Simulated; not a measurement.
# Squeezing and shearing ThTi2O6 (C2/m) (108 atoms), part 2 of 3

Aim: relax ThTi2O6 (C2/m) (108 atoms), then change its volume and shape to read moduli from the stress.

Kohn-Sham DFT, PBE, PAW (set soft_2), plane waves.

The cell: 12 Th, 24 Ti and 72 O. The Brillouin zone is sampled at Γ only. Spin–orbit coupling is left out.

So far. Step 2 (Single point at the start): The r.m.s. force at the start is 0.85 eV/Å. Step 3 (Cell and atoms relaxed): The relaxation converged after 8 steps, with a largest force component of 0.0034 eV/Å.

### Step 4. Single point at the relaxed geometry

The electronic structure is read at the final geometry, in a run of its own.

Contents of input.yaml:

```yaml
crystal:
  lattice:
    - [9.9382, 3.0e-05, -0.01612]
    - [4.0e-05, 11.51181, -3.0e-05]
    - [-6.88837, -5.0e-05, 12.39585]
  atoms:
    - { symbol: Th, position: [0.99973, 0.99973, 0.99979] }
    - { symbol: Th, position: [0.49995, 0.1664, 0.99987] }
    - { symbol: Ti, position: [0.82328, 0.99972, 0.1963] }
    - { symbol: Ti, position: [0.17635, 0.99973, 0.30336] }
    - { symbol: Ti, position: [0.32327, 0.16639, 0.19629] }
    - { symbol: Ti, position: [0.67639, 0.16638, 0.30337] }
    [... 96 atom lines left out ...]
    - { symbol: O, position: [0.47515, 0.83305, 0.6552] }
    - { symbol: O, position: [0.52452, 0.83307, 0.84447] }
    - { symbol: O, position: [0.65441, 0.66646, 0.55489] }
    - { symbol: O, position: [0.34527, 0.66643, 0.94476] }
    - { symbol: O, position: [0.15436, 0.83299, 0.55491] }
    - { symbol: O, position: [0.84531, 0.83302, 0.94474] }
kpoints:
  mp_grid: { grid: [1, 1, 1] }
hamiltonian:
  xc: pbe
scf:
  occupations: { method: gaussian, width: 0.05 }
output:
  forces: true
  stress: true
  populations: true
  dos:
    method: { smearing: { sigma: 0.1 } }
    de: 0.1
    projected: { site_lists: { O: [O], Th: [Th], Ti: [Ti] } }
  eigenvalues: true
  write_density: true
  write_potential: true
  volumetric_format: npy
  elf: true
```

On the command line:

```bash
> dft run input.yaml --threads 4 --pin off --max-ram 8192MiB --backend cpu --events-out ev --progress --plain --runs-dir out
```

Numbers of over 12 decimals in the logs are rounded to 6 here.

What it wrote:

```text
Th: projections on atomic orbitals take those of the free atom [Xe 4f14 5d10] 5f0 6s2 6p6 6d2 7s2, of charge +0.00 (hamiltonian.pseudopotentials.projection_atoms); the dataset's partial waves leave at most 9.8e-5 of an orbital's norm unspanned inside its sphere
[...]
Crystal: 108 atoms, lattice volume = 1416.890 Å³
Basis set: ecut = 420 eV, 27727 PW (Γ), exchange–correlation on 144×160×192 points (8 copies of the dense FFT grid, shifted against one another)
Bands: 540, of which v1, the nominal top of the filled ones, is band 432 counted from 1 (431 counted from 0)
Symmetry: 1 space group operations
[...]
k-points: 1
[...]
SCF iter   1: F=—  HF=-259833.383580 eV  |F-HF|=—  |Δ(HF+E_count)|=         —  Δρ=2.91e-3  dr2=5.60e-2  ethr=1.77e-3  ⟨swp⟩=6.0  Hψ=2157  notcnv=0  defer=10
[...]
SCF iter  10: F=-259833.434943 eV  HF=-259833.434943 eV  |F-HF|=2.04e-10  |Δ(HF+E_count)|=   1.42e-8  Δρ=1.11e-6  dr2=1.84e-8  ethr=1.16e-11  ⟨swp⟩=7.0  Hψ=3203  notcnv=0
SCF 1 converged in 10 iterations: F = -259833.434943 eV  dr2 = 1.84e-8
[...]
SCF converged after 10 iterations
Free energy (F): -259833.434943 eV
[...]
Internal energy: -259833.434943 eV  (E = F + TS)
E sigma→0 (E₀):  -259833.434943 eV
Fermi energy:    9.632680 eV
[...]
--- Forces (eV/Å), atoms counted from 1 ---
  atom   1  Th     0.00049757    -0.00050166     0.00037166
  atom   2  Th    -0.00126209     0.00063271     0.00163766
  atom   3  Ti    -0.00161024     0.00023225    -0.00087918
  atom   4  Ti     0.00306098    -0.00026189    -0.00173837
  atom   5  Ti     0.00122238    -0.00090992     0.00026931
  atom   6  Ti     0.00062861    -0.00003716    -0.00128028
  atom   7  O     -0.00058526    -0.00104405    -0.00045013
  atom   8  O      0.00048160     0.00114002     0.00088097
  atom   9  O     -0.00001155     0.00087429    -0.00045875
  atom  10  O      0.00156822     0.00040422     0.00054955
  atom  11  O     -0.00053032     0.00006415    -0.00229997
  atom  12  O     -0.00189133     0.00010573     0.00424279
  atom  13  O     -0.00004442    -0.00016815    -0.00266740
  atom  14  O     -0.00112863     0.00060647     0.00232302
[...]
atom 107  O     -0.00060495     0.00035492     0.00092306
  atom 108  O      0.00123194    -0.00027666    -0.00025750
  max |Σ_I F_I| component: 6.88e-6 eV/Å
--- Stress (GPa, compression-positive) ---
        0.025547      -0.000328      -0.002636
       -0.000328      -0.011748       0.000371
       -0.002636       0.000371       0.003508
  P = ⅓ Tr σ = 0.0058 GPa (0.058 kbar)
--- Band table (eV) ---
[...]
--- Löwdin populations: 108 sites ---
  site symbol       q [e]
     0     Th     10.8338
     1     Th     10.8338
     2     Ti     10.6459
[...]
107      O      6.5381
  spilling = 0.003169 (of n_electrons = 864.000000)
```

Run time: 25 s. Hardware: 4 threads of Intel Xeon Platinum 8488C (Sapphire Rapids), shared host; peak memory 2.5 GiB; 95 s of CPU time.

The run gave:

```
free energy                                      : -259833.4349 eV
free energy per atom                             : -2405.8651 eV/atom
SCF cycles                                       : 10
pressure                                         : 0.005769 GPa
r.m.s. force component                           : 0.00115 eV/Å
longest force                                    : 0.00465 eV/Å
Fermi energy                                     : 9.633 eV
gap (highest filled to lowest empty level) : 3.073 eV
spilling of the projection                       : 0.003169
```

### Step 5. Volume -3 %

The relaxed cell is scaled evenly and the atoms are relaxed again; the stress at the end gives one point of P(V).

input.yaml, the sections that differ from step 4:

```yaml
crystal:
  lattice:
    - [9.83781, 3.0e-05, -0.01596]
    - [4.0e-05, 11.39552, -3.0e-05]
    - [-6.81879, -5.0e-05, 12.27063]
  atoms:
    [... the 108 atom lines of step 4 ...]
output:
  forces: true
  eigenvalues: true
  stress: true
relax:
  f_tol: 0.05
  max_steps: 70
# kpoints, hamiltonian, scf: as in step 4
```

What it wrote:

```text
Warning: output.stress: scf.convergence.dr2_threshold = 1e-7 eV (the SCF's general default) is looser than the 1.08e-8 eV advised for a printed stress (1e-10 eV for each atom of the cell: 108). What an SCF threshold leaves in a stress goes as its square root, and in the free energy as the threshold itself, and one threshold admits the most on a small cell: [...]
[...]
Crystal: 108 atoms, lattice volume = 1374.383 Å³
Basis set: ecut = 420 eV, 26865 PW (Γ), exchange–correlation on 144×160×192 points (8 copies of the dense FFT grid, shifted against one another)
Bands: 540, of which v1, the nominal top of the filled ones, is band 432 counted from 1 (431 counted from 0)
Symmetry: 1 space group operations
[...]
k-points: 1
[...]
SCF iter   1: F=—  HF=-259832.579883 eV  |F-HF|=—  |Δ(HF+E_count)|=         —  Δρ=2.94e-3  dr2=4.96e-2  ethr=1.77e-3  ⟨swp⟩=6.0  Hψ=2221  notcnv=0  defer=2
[...]
SCF iter   6: F=-259832.630909 eV  HF=-259832.630906 eV  |F-HF|=2.86e-6  |Δ(HF+E_count)|=   4.70e-5  Δρ=2.96e-5  dr2=1.66e-5  ethr=7.13e-9  ⟨swp⟩=10.0  Hψ=2529  notcnv=0
SCF 1 converged in 6 iterations: F = -259832.630909 eV  dr2 = 1.66e-5
[...]
relax step   1: F+E_penalty+E_count = -259832.63090857 eV  Δ(F+E_penalty+E_count) = +0.000e0 eV  max|allowed force component| = 2.416e-1 eV/Å  Δτ_max = 0.0000 Å  (6 SCF iters, dr2 threshold 6.25e-5 eV, accepted)
[...]
relax step   2: F+E_penalty+E_count = -259832.77528115 eV  Δ(F+E_penalty+E_count) = -1.444e-1 eV  max|allowed force component| = 1.040e-1 eV/Å  Δτ_max = 0.0468 Å  (8 SCF iters, dr2 threshold 3.65e-6 eV, accepted)
[...]
relax step   3: F+E_penalty+E_count = -259832.79831495 eV  Δ(F+E_penalty+E_count) = -2.303e-2 eV  max|allowed force component| = 2.943e-2 eV/Å  Δτ_max = 0.0116 Å  (8 SCF iters, accepted)
SCF converged after 8 iterations
Free energy (F): -259832.798315 eV
[...]
Internal energy: -259832.798315 eV  (E = F + TS)
E sigma→0 (E₀):  -259832.798315 eV
Fermi energy:    10.080791 eV
[...]
--- Forces (eV/Å), atoms counted from 1 ---
  atom   1  Th    -0.00004515    -0.00005030     0.00021450
  atom   2  Th     0.00042789     0.00051621     0.00055388
  atom   3  Ti     0.01954400    -0.00003941    -0.02041006
  atom   4  Ti    -0.02014799     0.00008519     0.02109827
  atom   5  Ti     0.01977494     0.00046044    -0.02048309
  atom   6  Ti    -0.01938258    -0.00011533     0.02027914
  atom   7  O     -0.00340935     0.00003549     0.01417107
  atom   8  O      0.00321445     0.00027036    -0.01432110
  atom   9  O     -0.00324709    -0.00020484     0.01375763
  atom  10  O      0.00321171     0.00022137    -0.01344413
  atom  11  O     -0.01768255     0.00007674     0.02891479
  atom  12  O      0.01811109    -0.00012370    -0.02912628
  atom  13  O     -0.01774908    -0.00008567     0.02932283
  atom  14  O      0.01750408    -0.00002328    -0.02923001
[...]
atom 107  O      0.01236748     0.00024377     0.01804215
  atom 108  O     -0.01228921     0.00018328    -0.01794611
  max |Σ_I F_I| component: 6.00e-6 eV/Å
--- Stress (GPa, compression-positive) ---
        4.583686      -0.000144      -0.190939
       -0.000144       5.323533       0.000161
       -0.190939       0.000161       4.484979
  P = ⅓ Tr σ = 4.7974 GPa (47.974 kbar)
--- Band table (eV) ---
[...]
--- Relaxed structure (3 steps of the walk, 3 accepted, 0 SCFs on fresh bases) ---
  F+E_penalty+E_count = -259832.79831495 eV   max|allowed force component| = 2.943e-2 eV/Å
  atoms:
    - { symbol: Th, position: [0.999769, 0.999733, 0.999809] }
    - { symbol: Th, position: [0.499891, 0.166399, 0.999854] }
    - { symbol: Ti, position: [0.822927, 0.999726, 0.195520] }
    - { symbol: Ti, position: [0.176717, 0.999734, 0.304132] }
[...]
- { symbol: O, position: [0.843593, 0.833034, 0.947814] }
```

Elapsed: 46 s, on 4 threads; peak memory 2.4 GiB; 2.9 min of CPU time.

The program notes that the SCF threshold is loose for the stress.

The relaxation converged after 3 steps, 0.167 eV below its start, with a largest force component of 0.029 eV/Å.

Volume -3 %: the energy stands 0.637 eV above that of the reference, at a pressure of 4.80 GPa.

### Step 6. Volume +3 %

The relaxed cell is scaled to another volume.

input.yaml, the sections that differ from step 5:

```yaml
crystal:
  lattice:
    - [10.0366, 3.0e-05, -0.01628]
    - [4.0e-05, 11.6258, -3.0e-05]
    - [-6.95658, -5.0e-05, 12.51859]
  atoms:
    [... the 108 atom lines of step 4 ...]
# kpoints, hamiltonian, scf, output, relax: as in step 5
```

What it wrote:

```text
[...]
Crystal: 108 atoms, lattice volume = 1459.396 Å³
Basis set: ecut = 420 eV, 28533 PW (Γ), exchange–correlation on 144×160×192 points (8 copies of the dense FFT grid, shifted against one another)
Bands: 540, of which v1, the nominal top of the filled ones, is band 432 counted from 1 (431 counted from 0)
Symmetry: 1 space group operations
[...]
k-points: 1
[...]
SCF iter   1: F=—  HF=-259832.666603 eV  |F-HF|=—  |Δ(HF+E_count)|=         —  Δρ=2.88e-3  dr2=6.27e-2  ethr=1.77e-3  ⟨swp⟩=6.0  Hψ=2159  notcnv=0  defer=9
[...]
SCF iter   5: F=—  HF=-259832.717157 eV  |F-HF|=—  |Δ(HF+E_count)|=   2.04e-4  Δρ=7.23e-5  dr2=7.19e-5  ethr=4.93e-8  ⟨swp⟩=2.0  Hψ=722  notcnv=0  defer=57
SCF iter   6: F=-259832.717215 eV  HF=-259832.717211 eV  |F-HF|=3.41e-6  |Δ(HF+E_count)|=   5.41e-5  Δρ=3.54e-5  dr2=2.31e-5  ethr=7.23e-9  ⟨swp⟩=13.0  Hψ=2209  notcnv=0
SCF 1 converged in 6 iterations: F = -259832.717215 eV  dr2 = 2.31e-5
[...]
relax step   1: F+E_penalty+E_count = -259832.71721460 eV  Δ(F+E_penalty+E_count) = +0.000e0 eV  max|allowed force component| = 2.138e-1 eV/Å  Δτ_max = 0.0000 Å  (6 SCF iters, dr2 threshold 6.25e-5 eV, accepted)
[...]
relax step   2: F+E_penalty+E_count = -259832.83816290 eV  Δ(F+E_penalty+E_count) = -1.209e-1 eV  max|allowed force component| = 9.308e-2 eV/Å  Δτ_max = 0.0501 Å  (8 SCF iters, dr2 threshold 2.86e-6 eV, accepted)
[...]
relax step   3: F+E_penalty+E_count = -259832.86008993 eV  Δ(F+E_penalty+E_count) = -2.193e-2 eV  max|allowed force component| = 2.827e-2 eV/Å  Δτ_max = 0.0107 Å  (9 SCF iters, accepted)
SCF converged after 9 iterations
Free energy (F): -259832.860090 eV
[...]
Internal energy: -259832.860090 eV  (E = F + TS)
E sigma→0 (E₀):  -259832.860090 eV
Fermi energy:    9.214113 eV
[...]
Σ components = -259832.860090   (vs F -259832.860090, Δ=0.00e0)
--- Forces (eV/Å), atoms counted from 1 ---
  atom   1  Th     0.00025197     0.00062685    -0.00002861
  atom   2  Th    -0.00004791    -0.00042732    -0.00013511
  atom   3  Ti    -0.01095153     0.00000702     0.02518687
  atom   4  Ti     0.01081147     0.00024636    -0.02481550
[...]
atom 108  O      0.02258370    -0.00003161     0.02778773
  max |Σ_I F_I| component: 4.57e-6 eV/Å
--- Stress (GPa, compression-positive) ---
       -3.986719      -0.000374       0.165577
       -0.000374      -4.653131       0.000242
        0.165577       0.000242      -3.912248
  P = ⅓ Tr σ = -4.1840 GPa (-41.840 kbar)
--- Band table (eV) ---
[...]
--- Relaxed structure (3 steps of the walk, 3 accepted, 0 SCFs on fresh bases) ---
  F+E_penalty+E_count = -259832.86008993 eV   max|allowed force component| = 2.827e-2 eV/Å
  atoms:
    - { symbol: Th, position: [0.999753, 0.999729, 0.999796] }
    - { symbol: Th, position: [0.499914, 0.166404, 0.999873] }
    - { symbol: Ti, position: [0.823311, 0.999721, 0.196788] }
    - { symbol: Ti, position: [0.176329, 0.999734, 0.302867] }
[...]
- { symbol: O, position: [0.846952, 0.833031, 0.941946] }
```

Elapsed: 48 s, on 4 threads; peak memory 2.5 GiB.

The relaxation converged after 3 steps, 0.143 eV below its start, with a largest force component of 0.028 eV/Å.

Volume +3 %: the energy stands 0.575 eV above that of the reference, at a pressure of -4.18 GPa.

### Step 7. Volume +5 %

The relaxed cell is scaled to another volume.

Input and log are left out; they have the form of those shown for this kind of step.

Wall time 66 s (4 threads of Intel Xeon Platinum 8488C (Sapphire Rapids), shared host); peak memory 2.5 GiB; 4.2 min of CPU time.

The relaxation converged after 4 steps, 0.378 eV below its start, with a largest force component of 0.021 eV/Å.

Volume +5 %: the energy stands 1.55 eV above that of the reference, at a pressure of -6.73 GPa.

### Step 8. Volume -1.5 %

The relaxed cell is scaled to another volume.

Input and log are left out; they have the form of those shown for this kind of step.

Elapsed: 48 s, on 4 threads of Intel Xeon Platinum 8488C (Sapphire Rapids), shared host; peak memory 2.4 GiB.

The relaxation converged after 3 steps, 0.0396 eV below its start, with a largest force component of 0.014 eV/Å.

Volume -1.5 %: the energy stands 0.156 eV above that of the reference, at a pressure of 2.33 GPa.

### Step 9. Stretched by 1 % along x

The relaxed cell is strained along x alone, which gives the stiffness along x and its coupling to y and z.

input.yaml, the sections that differ from step 6:

```yaml
crystal:
  lattice:
    - [10.03758, 3.0e-05, -0.01612]
    - [4.0e-05, 11.51181, -3.0e-05]
    - [-6.95725, -5.0e-05, 12.39585]
  atoms:
    [... the 108 atom lines of step 4 ...]
# kpoints, hamiltonian, scf, output, relax: as in step 6
```

What it wrote:

```text
[...]
Crystal: 108 atoms, lattice volume = 1431.058 Å³
Basis set: ecut = 420 eV, 27963 PW (Γ), exchange–correlation on 144×160×192 points (8 copies of the dense FFT grid, shifted against one another)
Bands: 540, of which v1, the nominal top of the filled ones, is band 432 counted from 1 (431 counted from 0)
Symmetry: 1 space group operations
[...]
k-points: 1
[...]
SCF iter   1: F=—  HF=-259833.240872 eV  |F-HF|=—  |Δ(HF+E_count)|=         —  Δρ=2.92e-3  dr2=5.93e-2  ethr=1.77e-3  ⟨swp⟩=6.0  Hψ=2166  notcnv=0  defer=5
[...]
SCF iter   6: F=-259833.292321 eV  HF=-259833.292318 eV  |F-HF|=3.46e-6  |Δ(HF+E_count)|=   5.68e-5  Δρ=3.40e-5  dr2=2.23e-5  ethr=7.23e-9  ⟨swp⟩=14.0  Hψ=2233  notcnv=0
SCF 1 converged in 6 iterations: F = -259833.292321 eV  dr2 = 2.23e-5
[...]
relax step   1: F+E_penalty+E_count = -259833.29232112 eV  Δ(F+E_penalty+E_count) = +0.000e0 eV  max|allowed force component| = 2.100e-1 eV/Å  Δτ_max = 0.0000 Å  (6 SCF iters, dr2 threshold 6.25e-5 eV, accepted)
[...]
relax step   2: F+E_penalty+E_count = -259833.32068151 eV  Δ(F+E_penalty+E_count) = -2.836e-2 eV  max|allowed force component| = 9.934e-2 eV/Å  Δτ_max = 0.0141 Å  (7 SCF iters, dr2 threshold 2.76e-6 eV, accepted)
[...]
relax step   3: F+E_penalty+E_count = -259833.32958349 eV  Δ(F+E_penalty+E_count) = -8.902e-3 eV  max|allowed force component| = 1.221e-2 eV/Å  Δτ_max = 0.0065 Å  (7 SCF iters, accepted)
SCF converged after 7 iterations
Free energy (F): -259833.329583 eV
[...]
Internal energy: -259833.329583 eV  (E = F + TS)
E sigma→0 (E₀):  -259833.329583 eV
Fermi energy:    9.481429 eV
[...]
--- Forces (eV/Å), atoms counted from 1 ---
  atom   1  Th     0.00012857    -0.00011956     0.00009706
  atom   2  Th     0.00021838     0.00052317    -0.00041002
  atom   3  Ti     0.01177584    -0.00000472     0.00372470
  atom   4  Ti    -0.01157003     0.00013702    -0.00291341
  atom   5  Ti     0.01166227     0.00011193     0.00403795
  atom   6  Ti    -0.01178765     0.00001508    -0.00404460
  atom   7  O     -0.00304534    -0.00023523    -0.00513052
  atom   8  O      0.00287441     0.00006827     0.00498322
  atom   9  O     -0.00297587    -0.00015543    -0.00543439
  atom  10  O      0.00309575    -0.00029670     0.00540334
  atom  11  O     -0.00413373     0.00008514    -0.00185422
  atom  12  O      0.00417595    -0.00012493     0.00148512
  atom  13  O     -0.00404711     0.00000834    -0.00164417
  atom  14  O      0.00426519     0.00004030     0.00168164
[...]
atom 107  O     -0.00329780    -0.00012099    -0.00987472
  atom 108  O      0.00306407     0.00003809     0.00963875
  max |Σ_I F_I| component: 4.07e-6 eV/Å
--- Stress (GPa, compression-positive) ---
       -2.238510      -0.000266      -0.159698
       -0.000266      -0.908787       0.000189
       -0.159697       0.000189      -1.019219
  P = ⅓ Tr σ = -1.3888 GPa (-13.888 kbar)
--- Band table (eV) ---
[...]
--- Relaxed structure (3 steps of the walk, 3 accepted, 0 SCFs on fresh bases) ---
  F+E_penalty+E_count = -259833.32958349 eV   max|allowed force component| = 1.221e-2 eV/Å
  atoms:
    - { symbol: Th, position: [0.999756, 0.999732, 0.999798] }
    - { symbol: Th, position: [0.499909, 0.166400, 0.999869] }
    - { symbol: Ti, position: [0.823798, 0.999722, 0.196425] }
    - { symbol: Ti, position: [0.175839, 0.999733, 0.303229] }
[...]
- { symbol: O, position: [0.845959, 0.833028, 0.944051] }
```

Run time: 48 s. Hardware: 4 threads; peak memory 2.5 GiB.

The relaxation converged after 3 steps, 0.0373 eV below its start, with a largest force component of 0.012 eV/Å.

Stretched by 1 % along x: the energy stands 0.105 eV above that of the reference, at a pressure of -1.39 GPa.

[end of part 2 of 3]

[Logs are printed without paths, hosts, clocks, repeated set-up lines and the standing remarks that a program may print on its own settings, such as how far it seeks lower states.]

[Hosts, paths, dates, database ids (printed as entryN), source tags and the programs' standing remarks are cut or masked in the printed files.]
